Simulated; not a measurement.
# GdBr: which magnetic order is lowest, part 2 of 2

Wanted: the moments of GdBr and the energy of each order that was tried.

Plane-wave spin-polarised DFT; first run at PBEsol with U = 6 eV on Gd f; each input names its own settings.

So far, largest site moment (μB): step 2 (run 1 (ferro ++)) 7.34; step 3 (antiferromagnetic, start moments [7.0, -7.0, 0.0, 0.0] μB …) 7.28.

### Step 4. Start 3: antiferro q=(0,1/2,0) +−−+

Level of this step: PBEsol with U = 6 eV on Gd f; plane-wave spin-polarised DFT, collinear, default PAW files, self-consistent single point.

Wavevectors q are in fractions of the reciprocal vectors of the first cell as typed.

This order needs a doubled cell of 8 atoms.

Input file input.yaml:

```yaml
crystal:
  lattice:
    - [3.8642057013, 0.0, 0.0]
    - [-3.8642057012, 6.6930006054, 0.0]
    - [0.0, 0.0, 10.07333812]
  atoms:
    - { symbol: Gd, position: [0.66666667, 0.166666665, 0.85941043], spin: 7.0 }
    - { symbol: Gd, position: [0.66666667, 0.666666665, 0.85941043], spin: -7.0 }
    - { symbol: Gd, position: [0.33333333, 0.333333335, 0.14058957], spin: -7.0 }
    - { symbol: Gd, position: [0.33333333, 0.833333335, 0.14058957], spin: 7.0 }
    - { symbol: Br, position: [0.66666667, 0.166666665, 0.33186512] }
    - { symbol: Br, position: [0.66666667, 0.666666665, 0.33186512] }
    - { symbol: Br, position: [0.33333333, 0.333333335, 0.66813488] }
    - { symbol: Br, position: [0.33333333, 0.833333335, 0.66813488] }
magnetization:
  spin_polarized: true
kpoints:
  mp_grid: { grid: [8, 4, 4] }
hamiltonian:
  xc: pbesol
  hubbard:
    sites: [{ species: Gd, l: f, u_eff: 6.0 }]
    projectors: ortho-atomic
scf:
  occupations: { method: fermi_dirac, width: 0.05 }
  lower_state_search: "off"
checkpoint:
  write: ground.run
  compress: false
  write_wavefunctions: false
  write_every: 100000
```

Started as:

```console
$ dft run input.yaml --threads 4 --pin off --max-ram 8192MiB --backend cpu --events-out ev --progress --plain --runs-dir out
```

Numbers of over 12 decimals in the logs are rounded to 6 here.

Output:

```text
[...]
Crystal: 8 atoms, lattice volume = 260.528 Å³
Basis set: ecut = 420 eV, 5087 PW (Γ)
Bands: 77, of which v1, the nominal top of the filled ones, is band 50 counted from 1 (49 counted from 0)
Symmetry: 4 space group operations
[...]
k-points: 46 of 128
[...]
Starting moments: Σ|m| = 28 μB on 4 of 8 sites
[...]
Per-site moments (μB) at R_I (Å): [(7.148925, 1.215991), (-7.148925, 1.215991), (-7.148925, 1.215991), (7.148925, 1.215991), (0.014100, 1.215991), (-0.014100, 1.215991), (-0.014100, 1.215991), (0.014100, 1.215991)]
Free energy (F): -47866.224845 eV
[...]
Internal energy: -47866.129200 eV  (E = F + TS)
E sigma→0 (E₀):  -47866.177023 eV
Entropy (-TS):   -0.095645 eV (-11.956 meV/atom)
Fermi energy:    8.186800 eV
[...]
Occupation matrices written to <dir>
[key lines of the parts left out:]
SCF converged after 21 iterations
Magnetization: 0.0000 μB (50.0000 up, 50.0000 down)
```

Run time: 41 s. Hardware: 4 threads of Arm Neoverse V1, shared host; peak memory 1.8 GiB; 2.7 min of CPU time.

Site moment by atom:

```
atom  site moment (μB)
 Gd1              7.15
 Gd2             -7.15
 Gd3             -7.15
 Gd4              7.15
 Br5              0.01
 Br6             -0.01
 Br7             -0.01
 Br8              0.01
```

The run ends antiferromagnetic, with moments up to 7.15 μB, 72.9 meV an atom above the first run in free energy.

### Step 5. Run 4 (antiferro q=(0,1/2,0) +−+−)

The density is converged from the given moments; the state reached depends on that start.

This order needs a doubled cell of 8 atoms.

Changes to input.yaml since step 4:

```diff
@@ -8,4 +8,4 @@
     - { symbol: Gd, position: [0.66666667, 0.666666665, 0.85941043], spin: -7.0 }
-    - { symbol: Gd, position: [0.33333333, 0.333333335, 0.14058957], spin: -7.0 }
-    - { symbol: Gd, position: [0.33333333, 0.833333335, 0.14058957], spin: 7.0 }
+    - { symbol: Gd, position: [0.33333333, 0.333333335, 0.14058957], spin: 7.0 }
+    - { symbol: Gd, position: [0.33333333, 0.833333335, 0.14058957], spin: -7.0 }
     - { symbol: Br, position: [0.66666667, 0.166666665, 0.33186512] }
```

Output:

```text
[...]
Crystal: 8 atoms, lattice volume = 260.528 Å³
Basis set: ecut = 420 eV, 5087 PW (Γ)
Bands: 77, of which v1, the nominal top of the filled ones, is band 50 counted from 1 (49 counted from 0)
Symmetry: 4 space group operations
[...]
k-points: 46 of 128
[...]
Starting moments: Σ|m| = 28 μB on 4 of 8 sites
[...]
Per-site moments (μB) at R_I (Å): [(7.255518, 1.215991), (-7.255518, 1.215991), (7.255518, 1.215991), (-7.255518, 1.215991), (0.0041427, 1.215991), (-0.0041427, 1.215991), (0.0041427, 1.215991), (-0.0041427, 1.215991)]
Free energy (F): -47866.505506 eV
[...]
Internal energy: -47866.452755 eV  (E = F + TS)
E sigma→0 (E₀):  -47866.479131 eV
Entropy (-TS):   -0.052751 eV (-6.594 meV/atom)
Fermi energy:    8.341651 eV
[...]
Occupation matrices written to <dir>
[key lines of the parts left out:]
SCF converged after 18 iterations
Magnetization: 0.0000 μB (50.0000 up, 50.0000 down)
```

Run time: 36 s. Hardware: 4 threads; peak memory 1.8 GiB.

The run ends antiferromagnetic, with moments up to 7.26 μB, 37.9 meV an atom above the first run in free energy.

### Step 6. Energies of the orders

Lowest of the starts tried; no proof of the ground state. Ranking, by row:

```
               typed order        final state  order kept  energy over the lowest (meV an atom)  energy (meV a magnetic atom)  largest moment (μB)  net moment (μB a cell)  atoms
                  ferro ++      ferromagnetic         yes                                     0                             0                7.344                    15.9      4
antiferro q=(0,1/2,0) +-+-  antiferromagnetic         yes                                 37.85                         75.71                7.256                       0      8
              antiferro +-  antiferromagnetic         yes                                  38.9                          77.8                7.277                       0      4
antiferro q=(0,1/2,0) +--+  antiferromagnetic         yes                                 72.94                         145.9                7.149                       0      8
```

### Step 7. Do the couplings give these energies?

Couplings from a run on the lowest state (constrained moments), for some of the shells:

```
 pair  distance (Å)  mean J (meV)  range within the shell (meV)
Gd–Gd          3.61          5.18                             0
Gd–Gd          3.86          7.41                             0
Gd–Gd          5.29         -3.35                             0
Gd–Gd          6.55        -0.172                             0
Gd–Gd          6.69        -0.320                             0
Gd–Gd          7.58        7.0e-4                             0
Gd–Gd          7.73         -1.09                             0
Gd–Gd          8.51       -3.9e-4                             0
```

With E = −Σ J e·e over ordered pairs, summed pair by pair out to 11.51 Å, the orders cost (meV a magnetic atom):

```
               typed order  self-consistent  from the couplings
                  ferro ++              0.0                 0.0
antiferro q=(0,1/2,0) +-+-             75.7                48.4
              antiferro +-             77.8                15.6
antiferro q=(0,1/2,0) +--+            145.9                79.4
```

### Step 8. Results

```yaml
lowest_state_found: ferromagnetic (typed ferro ++)
largest_site_moment_in_that_state: 7.34 μB
net_moment_a_cell_in_that_state: 15.9 μB
next_state: antiferromagnetic, 75.7 meV a magnetic atom higher
```

Of the runs that finished, the ferromagnetic state from the start «ferro ++» lies lowest, with moments up to 7.34 μB, 76 meV a magnetic atom below the next, an antiferromagnetic state. The moments on Gd change by no more than 3 % between the orders, so they keep their size. The couplings rank the orders otherwise than the self-consistent runs; why was not tested.

Caveats: Only free energies at a smearing of 0.05 eV are compared; with states at the Fermi level the differences shift at zero width. Only the starts of this study were tried, which is no proof of the ground state: further patterns and wavevectors are not in the ranking. The cell is a computed entry of a database, at its computed volume; whether it is the phase that this substance takes at low temperature was not checked, so the results belong to this structure alone. The program's own search for lower states was off in the run that this rests on. The 4f shell is half filled, so it carries no orbital moment to first order.

[Logs and program files are shortened in this print: banners, set-up blocks, solver, clock and traceback lines can be left out without a mark of their own.]

[Logs are printed without paths, hosts, clocks, repeated set-up lines and the standing remarks that a program may print on its own settings, such as how far it seeks lower states.]

[Hosts, paths, dates, database ids (printed as entryN), source tags and the programs' standing remarks are cut or masked in the printed files.]

[Where a cell is said to come from a database of computed structures, the database is the Materials Project.]
